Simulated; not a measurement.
# MgO (Fm-3m): Sr_Mg, q = −1, part 2 of 2

Wanted: the geometry of Sr_Mg at charge −1 in MgO (Fm-3m), and the states that it brings. We take a cell of 54 host atoms with 1 Mg taken out and 1 Sr put in.

Plane-wave PAW DFT, r2SCAN; relaxation and single points of a defect supercell at fixed charge in a uniform background.

So far: Starting point; Geometry, r2SCAN.

## (3) Single point on the relaxed structure

Level of this step: plane-wave PAW DFT, r2SCAN; single point of a charged defect supercell on the structure relaxed with r2SCAN; PAW set soft_1.

The relaxed structure is kept and the sampling changed to a 2×2×2 shifted mesh. This run also reports how far each state near the gap is spread, and the spin density at the nuclei.

The sampling is now a 2×2×2 shifted mesh.

Input file qm1_M1.point/input.yaml:

```yaml
crystal:
  checkpoint: "../qm1_M1.relax.run"
  host: checkpoint
total_charge: -1
basis:
  ecutwfc: 500
  xc_grid: 2
hamiltonian:
  xc: r2scan
  pseudopotentials: { kind: paw, paw: { folder: soft_1 } }
kpoints:
  mp_grid: { grid: [2, 2, 2], shift: [0.5, 0.5, 0.5] }
magnetization:
  spin_polarized: true
  initial_magnetization: 1
  spin_locking: { lock_magnetization: hard }
scf:
  occupations: { method: fermi_dirac, width: 0.01 }
  max_iter: 60
output:
  forces: true
  eigenvalues: true
  charged_corrections:
    epsilon: 3.24
    static_epsilon: 10.37
    defect_position: [0.666667, 0.666667, 0.333333]
  eigenstates: { localisation: true }
  populations: true
  efg: {}
  band_densities: [{ bands: [v1, v1] }, { bands: [c1, c1] }]
  write_density: true
  write_potential: true
  volumetric_format: npy
checkpoint:
  read: "../qm1_M1.relax.run"
  write: "../qm1_M1.point.run"
  compress: false
  write_wavefunctions: false
  write_every: 100000
```

On the command line:

```bash
> dft run input.yaml --threads 4 --pin off --max-ram 7536MiB --backend cpu --events-out ev --progress --plain --runs-dir out
```

Numbers of over 12 decimals in the logs are rounded to 6 here.

The log of the run:

```text
[...]
crystal.checkpoint: the structure is that of <dir>, a `relax` run, at its step 5: its result, under r2scan at a charge of -1 e; 54 atoms read, 0 with a starting moment; crystal.structure_sha256 for this input is
Sr: output.efg is read without spin–orbit coupling, which moves field gradients at and beside such atoms by some per cent and up to a factor of two; PAW files take it under magnetization.noncollinear and magnetization.spin_orbit
[...]
Crystal: 54 atoms, lattice volume = 502.776 Å³
Basis set: ecut = 500 eV, 12675 PW (Γ), exchange–correlation on 144×144×144 points (8 copies of the dense FFT grid, shifted against one another)
Bands: 271, of which v1, the nominal top of the filled ones, is band 217 counted from 1 (216 counted from 0)
Symmetry: 1 space group operations
[...]
k-points: 4 of 8 (time reversal used)
[...]
Stability of the state it starts from, as read at its close in the collinear treatment: not read, because the mixer in use, unlike msr1, does not test its closes by its own steps (another_mixer); its run was given moments
Starting moments: Σ|m| = 1 μB on 54 of 54 sites; this step starts from the density that it was given
[...]
SCF iter   8: F=-69065.535701 eV  HF=-69065.535701 eV  |F-HF|=1.75e-10  |Δ(HF+E_count)|=   2.65e-7  Δρ=1.59e-6 (↑1.54e-6 ↓1.59e-6)  dr2=3.43e-8  dr2_τ=6.27e-10  dr2_m=4.33e-10  M=1.000 μB ∫|m|=1.015 μB  ethr=2.31e-11  ⟨swp⟩=12.2  Hψ=14904  notcnv=0
SCF 1 converged in 8 iterations: F = -69065.535701 eV  dr2 = 3.43e-8
[...]
this state was not tested for a lower state beside it, because the mixer in use, unlike msr1, does not test its closes by its own steps (another_mixer; see scf.mixing.algorithm and scf.lower_state_search)
SCF converged after 8 iterations
Magnetization: 1.0000 μB (217.0000 up, 216.0000 down)
Absolute magnetization: 1.0151 μB (∫|ρ↑−ρ↓|, with the PAW one-centre terms)
[...]
Per-site moments (μB) at R_I (Å): [(0.00314762, 0.807991), (0.011079, 0.855241), (0.00608795, 0.866171), [... 51 left out ...]
Free energy (F): -69065.535701 eV
[...]
Internal energy: -69065.535701 eV  (E = F + TS)
E sigma→0 (E₀):  -69065.535701 eV
Fermi energy:    14.661605 (↑ 15.402227, ↓ 11.155928) eV
[...]
--- Forces (eV/Å), atoms counted from 1 ---
  atom   1  Mg    -0.00320819    -0.00263862    -0.01179316
  atom   2  O     -0.00884847    -0.00867963     0.00134047
  [... 10 atoms left out ...]
  atom  13  Mg     0.00323576    -0.00012859    -0.00403626
  [... 1 atom left out ...]
  atom  15  Mg     0.00784152    -0.01138898    -0.01171992
  [... 12 atoms left out ...]
  atom  28  O     -0.00727733    -0.00626638    -0.02309904
  [... 3 atoms left out ...]
  atom  32  O     -0.00853133    -0.02136565    -0.00716904
  [... 1 atom left out ...]
  atom  34  O      0.02146387     0.00941998     0.00564822
  [... 2 atoms left out ...]
  atom  37  Mg    -0.00018934     0.00352524    -0.00380458
  [... 6 atoms left out ...]
  atom  44  O     -0.02176045    -0.01042113    -0.00495243
  [... 1 atom left out ...]
  atom  46  O      0.00873456     0.02189793     0.00738948
  [... 3 atoms left out ...]
  atom  50  O      0.00765776     0.00592781     0.02120383
  atom  51  Sr     0.00027163    -0.00023492    -0.00017074
  [... 3 atoms left out ...]
  max |Σ_I F_I| component: 1.82e-2 eV/Å
--- PAW observables at the nuclei: V_zz in 10²¹ V/m², potentials from the cell's mean, atoms counted from 1 ---
  [... 24 lines on atoms farther from the defect left out ...]
  atom  13  Mg V_zz =    +0.388787   η = 0.9907   by run symmetry: allowed
            electrostatic potential = -1105.990172 V   contact ρ = 7812.053148 e/Å³   contact ρ_s (e/Å³): all electrons +0.503262, valence +0.493080
  [... 2 lines on atoms farther from the defect left out ...]
  atom  15  Mg V_zz =    +0.425712   η = 0.7620   by run symmetry: allowed
[...]
atom  28  O  V_zz =    -4.016387   η = 0.0086   by run symmetry: allowed
[...]
atom  32  O  V_zz =    -4.016480   η = 0.0095   by run symmetry: allowed
[...]
atom  34  O  V_zz =    -4.016667   η = 0.0093   by run symmetry: allowed
[...]
atom  37  Mg V_zz =    +0.388505   η = 0.9932   by run symmetry: allowed
[...]
atom  44  O  V_zz =    -4.016844   η = 0.0095   by run symmetry: allowed
[...]
atom  46  O  V_zz =    -4.017366   η = 0.0095   by run symmetry: allowed
[...]
atom  50  O  V_zz =    -4.017884   η = 0.0085   by run symmetry: allowed
[...]
atom  51  Sr V_zz =    +0.298687   η = 0.0713   by run symmetry: allowed
[...]
--- Charged-cell corrections in eV (Makov–Payne, q = -1.000 e, ε = 3.240 of the electrons, 10.370 with the ions) ---
[...]
E_corr1          = +0.807157  (monopole, q²α_M/2εL)
  F Makov-Payne    = n/a  (the rows are of the electrons' constant alone; dft place-levels tells what screens the charge)
[...]
--- Band table (eV; the first three rows and the last of 8) ---
[...]
[... further k-points left out ...]
--- Löwdin populations: 54 sites ---
  site symbol       q [e]    m [muB]
     0     Mg      8.4502     0.0168
     1      O      7.4409     0.0145
  [... 10 atoms left out ...]
    12     Mg      8.4607     0.0207
  [... 1 atom left out ...]
    14     Mg      8.4615     0.0212
  [... 12 atoms left out ...]
    27      O      7.4316     0.0139
  [... 3 atoms left out ...]
    31      O      7.4316     0.0139
  [... 1 atom left out ...]
    33      O      7.4316     0.0139
  [... 2 atoms left out ...]
    36     Mg      8.4607     0.0207
  [... 6 atoms left out ...]
    43      O      7.4316     0.0139
  [... 1 atom left out ...]
    45      O      7.4316     0.0139
  [... 3 atoms left out ...]
    49      O      7.4316     0.0139
    50     Sr      8.3151     0.0412
  [... 3 atoms left out ...]
  spilling = 0.009150 (of n_electrons = 433.000000)
--- Band densities, each state counted as filled ---
  window                                       electrons  max residual (eV)  cut levels
  bands: [v1, v1]                    1.000000 + 1.000000             2.1e-4           0
  bands: [c1, c1]                    1.000000 + 1.000000             3.0e-4           0
```

Wall time 2.1 min (4 threads of Arm Neoverse V2, shared host); peak memory 3.9 GiB; 7.8 min of CPU time.

Under r2SCAN at a 2×2×2 shifted mesh the largest force component on this structure is 0.02 eV/Å.

States next to the filling edge at the first k-point, on the run's own zero (eigenstates.tsv). The participation number counts the atoms that a state is spread over, of 54; bands count from 0.

| spin | band | energy (eV) | occupation | participation | largest share on | share |
| --- | --- | --- | --- | --- | --- | --- |
| down | 210 | 7.690 | 1.00 | 30.1 | O28 | 0.04 |
| down | 211 | 7.722 | 1.00 | 17.5 | O28 | 0.09 |
| down | 212 | 7.763 | 1.00 | 19.6 | O32 | 0.10 |
| down | 213 | 7.763 | 1.00 | 19.6 | O50 | 0.11 |
| down | 214 | 8.063 | 1.00 | 20.7 | O28 | 0.11 |
| down | 215 | 8.063 | 1.00 | 20.7 | O32 | 0.09 |
| down | 216 | 14.242 | 0.00 | 53.3 | O26 | 0.02 |
| down | 217 | 16.139 | 0.00 | 8.7 | Sr51 | 0.31 |
| down | 218 | 16.159 | 0.00 | 50.8 | Sr51 | 0.04 |
| down | 219 | 16.237 | 0.00 | 5.8 | Sr51 | 0.39 |
| down | 220 | 16.237 | 0.00 | 5.8 | Sr51 | 0.39 |
| up | 211 | 7.697 | 1.00 | 17.4 | O28 | 0.09 |
| up | 212 | 7.736 | 1.00 | 19.7 | O32 | 0.10 |
| up | 213 | 7.736 | 1.00 | 19.6 | O50 | 0.11 |
| up | 214 | 8.034 | 1.00 | 20.5 | O28 | 0.11 |
| up | 215 | 8.034 | 1.00 | 20.5 | O32 | 0.09 |
| up | 216 | 14.153 | 1.00 | 53.3 | O26 | 0.02 |
| up | 217 | 16.064 | 0.00 | 23.0 | Sr51 | 0.16 |
| up | 218 | 16.082 | 0.00 | 20.2 | Sr51 | 0.18 |
| up | 219 | 16.185 | 0.00 | 5.9 | Sr51 | 0.38 |
| up | 220 | 16.186 | 0.00 | 5.9 | Sr51 | 0.38 |
| up | 221 | 16.663 | 0.00 | 48.5 | O6 | 0.05 |

Valence electrons by atom (Löwdin), nearest atoms first, with the excess over far atoms of the same element, which can also hold differences between inequivalent host sites (the log counts sites from 0):

| atom | distance from the centre (Å) | electrons | excess |
| --- | --- | --- | --- |
| Sr51 | 0.01 | 8.315 | - |
| O50 | 2.27 | 7.432 | -0.009 |
| O44 | 2.28 | 7.432 | -0.009 |
| O32 | 2.28 | 7.432 | -0.009 |
| O46 | 2.28 | 7.432 | -0.009 |
| O34 | 2.28 | 7.432 | -0.009 |
| O28 | 2.28 | 7.432 | -0.009 |
| Mg13 | 3.01 | 8.461 | 0.004 |

The atoms' spheres hold 0.45 of the 1 μB, none over 0.02 μB.

Isotropic hyperfine couplings from the contact spin densities (Fermi contact term with core polarisation, no dipolar part), the largest:

| atom | isotope | distance from the centre (Å) | contact spin density (e/Å³) | A (MHz) |
| --- | --- | --- | --- | --- |
| O52 | 17O | 3.63 | 1.05 | -93.9 |
| O26 | 17O | 3.64 | 1.05 | -93.9 |
| O30 | 17O | 3.65 | 1.01 | -90.9 |
| O54 | 17O | 3.64 | 1.01 | -90.9 |
| O16 | 17O | 3.65 | 1.01 | -90.9 |
| O8 | 17O | 3.64 | 1.01 | -90.8 |
| O20 | 17O | 3.64 | 1.01 | -90.8 |
| O40 | 17O | 3.64 | 1.01 | -90.8 |
| O6 | 17O | 6.31 | 0.937 | -84.2 |
| O36 | 17O | 4.70 | 0.834 | -75.0 |

Spin density in the ac plane at fractional y = 0.667, through the centre, with atoms of Mg and Sr within 0.45 Å of it.

Ten even steps from '_' (0.13 × 1e-3 e/Å³) to '@' (3.50 × 1e-3 e/Å³), each cell a mean:
```
==----++++++++--==----****++++--====--++**++**++--
----==****++++++==--==****++++++==----==++========
++++**##**++++++++++++****++++******++****==--==++
++****####**++++++++++++********************++==++
++++++**####**++++++====++************++******++++
++**++++****++====++======++++====++**++++****====
--==**++++++--------++++++++==::----++++++****----
++--++**++++--==++--++********--++++--++++**++--==
==--==++++++==----::++##%%##%%**----::==++++++==--
----==++======++====**%%%%####%%##++++**++====++==
********++====++##%%%%@@##**++##%%@@@@@@##++--==++
**********++==++##%%%%##**==----++%%@@@@@@##++==++
++++++******++**######++==::____::==**%%@@@@##++++
==++++++****====++%%##++--__________--**%%@@%%++==
--==********--::--++%%##==..__++++..__--**@@@@++::
++--++******====++--##@@**::__--%%**..__==%%@@++--
==--==******++--==::++@@%%++..__==##==__::++%%%%==
==--==****++++++----++@@@@##==..__::::__..--**%%##
**++++****++++++++++**%%@@%%##==::______..--++####
**++++++******++++++++**%%@@@@%%**--::::--++**####
**++====**##******++====**%%@@@@@@##++==++##%%%%%%
**++====++**++==++++======**####%%%%%%**##%%@@##**
--======++++--::----++====++==----++##%%##%%%%++--
++--==++++++==--++--==++++++==--======########==--
```
Columns run along a (8.9 Å), rows up along c (8.9 Å). Atoms in or near the plane, at fractional coordinates: Mg at (0.00, 0.00), Mg at (0.00, 0.33), Mg at (0.00, 0.67), Mg at (0.33, 0.00), Mg at (0.33, 0.33), Mg at (0.33, 0.67), Mg at (0.67, 0.00), Sr at (0.67, 0.33), Mg at (0.67, 0.67).

Valence density in the ac plane at fractional y = 0.667, through the centre, with atoms of Mg and Sr within 0.45 Å of it. It is the smooth field of the valence electrons, not physical close to the nuclei.

Ten steps, logarithmic in the rise over the least value, from '_' (0 e/Å³) to '@' (26 e/Å³), each cell a mean:
```
@@%%==________++%%%%==________==%%@@**..______..**
++++::__________--++::__________--++==..________..
__________________________________________________
__________________________________________________
__________________________________________________
..__________::--::____________----..__________..::
**::________==####==________..**%%**..________++##
@@**..______==%%@@%%::________**@@@@++________++@@
@@##--________++%%%%--________::##%%**..______..**
====::__________--==::__________::==--__________..
__________________________________________________
__________________________________________________
____________________________..::..________________
..__________..::..________..--====::..________..::
##--________==####--______..==++++==--..______==##
@@##::______==%%@@##..____..--++======::______==%%
@@%%==______..**%%%%--______::==++==++--..____..**
==++::________..==++::________::======--..______..
________________________________..::--::..________
____________________________________..____________
__________________________________________________
..__________..::::____________::..____________..::
**::________--####==________..**##++__________==##
@@##..______--%%@@%%::______..##@@%%==________==@@
```
Columns run along a (8.9 Å), rows up along c (8.9 Å). Atoms in or near the plane, at fractional coordinates: Mg at (0.00, 0.00), Mg at (0.00, 0.33), Mg at (0.00, 0.67), Mg at (0.33, 0.00), Mg at (0.33, 0.33), Mg at (0.33, 0.67), Mg at (0.67, 0.00), Sr at (0.67, 0.33), Mg at (0.67, 0.67).

Electrostatic potential energy in the ac plane at fractional y = 0.667, through the centre, with atoms of Mg and Sr within 0.45 Å of it. With pseudopotentials it is smooth inside the atoms' cores, unlike the true potential.

Ten even steps from '_' (-90 eV) to '@' (12 eV), each cell a mean:
```
__::**@@@@@@@@++....**@@@@@@@@**::__==%%@@@@@@%%==
++++##@@@@@@@@%%##++##@@@@@@@@@@##++**%%@@@@@@@@%%
@@%%@@@@@@@@@@@@@@@@@@@@@@@@@@@@@@%%%%@@@@@@@@@@@@
@@@@@@@@@@@@@@@@@@@@@@@@@@@@@@@@@@@@@@@@@@@@@@@@@@
@@@@@@@@@@@@@@@@@@@@@@@@@@@@@@@@@@@@@@@@@@@@@@@@@@
%%@@@@@@@@@@####%%@@@@@@@@@@%%####%%@@@@@@@@@@%%##
==##@@@@@@@@**::--**@@@@@@@@%%--::++%%@@@@@@%%++::
__==%%@@@@@@**..__::##@@@@@@%%==__..++@@@@@@@@++__
..::##@@@@@@%%++::::**@@@@@@@@##--..==%%@@@@@@%%==
**++##@@@@@@@@@@##**##@@@@@@@@@@%%****%%@@@@@@@@%%
@@%%@@@@@@@@@@@@@@@@@@@@@@@@@@@@@@@@@@@@@@@@@@@@@@
@@@@@@@@@@@@@@@@@@@@@@@@@@@@@@@@@@@@@@@@@@@@@@@@@@
@@@@@@@@@@@@@@@@@@@@@@@@@@@@@@%%@@@@@@@@@@@@@@@@@@
%%@@@@@@@@@@%%##%%@@@@@@@@@@##++**%%@@@@@@@@@@%%##
==##@@@@@@@@**----##@@@@@@@@**____::##@@@@@@%%**--
__--%%@@@@@@**..__::%%@@@@@@##______--%%@@@@@@**..
..::**@@@@@@%%++....**@@@@@@%%==______**@@@@@@%%==
**++##@@@@@@@@%%**++##@@@@@@@@%%++::--##@@@@@@@@%%
@@%%@@@@@@@@@@@@@@@@@@@@@@@@@@@@@@%%%%%%@@@@@@@@@@
@@@@@@@@@@@@@@@@@@@@@@@@@@@@@@@@@@@@@@@@@@@@@@@@@@
@@@@@@@@@@@@@@@@@@@@@@@@@@@@@@@@@@@@@@@@@@@@@@@@@@
%%@@@@@@@@@@%%##%%@@@@@@@@@@%%##%%@@@@@@@@@@@@%%##
==%%@@@@@@@@**----**@@@@@@@@%%==--**%%@@@@@@%%**--
__==%%@@@@@@##::__::##@@@@@@%%--__..**@@@@@@@@**..
```
Columns run along a (8.9 Å; values clipped at the 3rd and 97th percentile), rows up along c (8.9 Å). Atoms in or near the plane, at fractional coordinates: Mg at (0.00, 0.00), Mg at (0.00, 0.33), Mg at (0.00, 0.67), Mg at (0.33, 0.00), Mg at (0.33, 0.33), Mg at (0.33, 0.67), Mg at (0.67, 0.00), Sr at (0.67, 0.33), Mg at (0.67, 0.67).

From the caveats of place-levels on the r2SCAN run of this state at a 2×2×2 shifted mesh, each cut to its opening words:

- charge −1 (1 μB): it parts from the run at its places by a charge that spreads by about 3.5 Å along one vector (1.3 Å or more is wide), by its potential at epsilon 3.24, taken [...]
- charge −1 (1 μB): a band-filling correction moves a carrier to the host's band edge, which changes its energy by -1.299 eV
- charge −1 (1 μB): its alignment with the host at atomic sites is doubtful: the cell is too small to show whether the defect's potential has decayed: take a larger one
- charge −1 (1 μB): its moments are held at its close (magnetization.spin_locking), by a field of 0.419 eV a Bohr magneton, and its energy and levels are of the state that this [...]
- charge −1 (1 μB): flagged: stability check not made

## (4) Outcome

```json
{
  "charge": "−1",
  "total moment": "1.00 μB, locked in the input",
  "energy gained in the first finished relaxation of this state as set up": "3.52 eV, from the randomly displaced start",
  "largest displacement from the ideal sites": "0.17 Å",
  "neighbours of Sr51": "O 2.28, O 2.28, O 2.28, O 2.28, O 2.28, O 2.28 Å",
  "move of Sr51 off its site": "0.00 Å",
  "states at the filling edge": "highest filled above lowest empty"
}
```

**Reading.** At charge −1 the cell relaxes by 3.52 eV from its start (a figure that depends in part on that start) in its first finished relaxation; after the last one (r2SCAN) atoms stand up to 0.17 Å from the ideal sites. place-levels (r2SCAN) holds charge −1 at 1 μB, and puts (0/−1) at 5.72 eV (with band filling) above the valence top, with a gap of 5.68 eV. The energy fell by 3.518 eV from the randomly displaced start; against the sites as typed, O50 ends farthest off, by 0.17 Å, once the mean shift is taken out. Against a neutral run at the same places, place-levels reads the difference in charge as wide (3.52 Å where it is widest against the cell, wide from 1.26 Å); the carrier so read can be that of either run. Under r2SCAN at a 2×2×2 shifted mesh, the highest filled level lies above the lowest empty one, over k-points or spin channels, under a smearing of 0.01 eV. Under r2SCAN at a 2×2×2 shifted mesh, the place-levels run that reads this state adds a band-filling term of -1.30 eV, which it does where it finds carriers beyond a band edge of the host. Under r2SCAN the spin or a carrier reads as spread out; as far as it is, those hyperfine couplings shrink as the cell grows and aren't those of a centre alone. What this leaves open: the images are only 8.9 Å apart; r2SCAN makes the gap too small and tends to spread out bound carriers.

[Logs are printed without paths, hosts, clocks, repeated set-up lines and the standing remarks that a program may print on its own settings, such as how far it seeks lower states.]

[Hosts, paths, dates, database ids (printed as entryN), source tags and the programs' standing remarks are cut or masked in the printed files.]

[A defect's name tells the site on which it was built; relaxed atoms can leave that site.]

[For some hosts the program warned that the k-mesh of the response run may be too coarse for force constants and the static dielectric constant; such warnings are not shown here.]
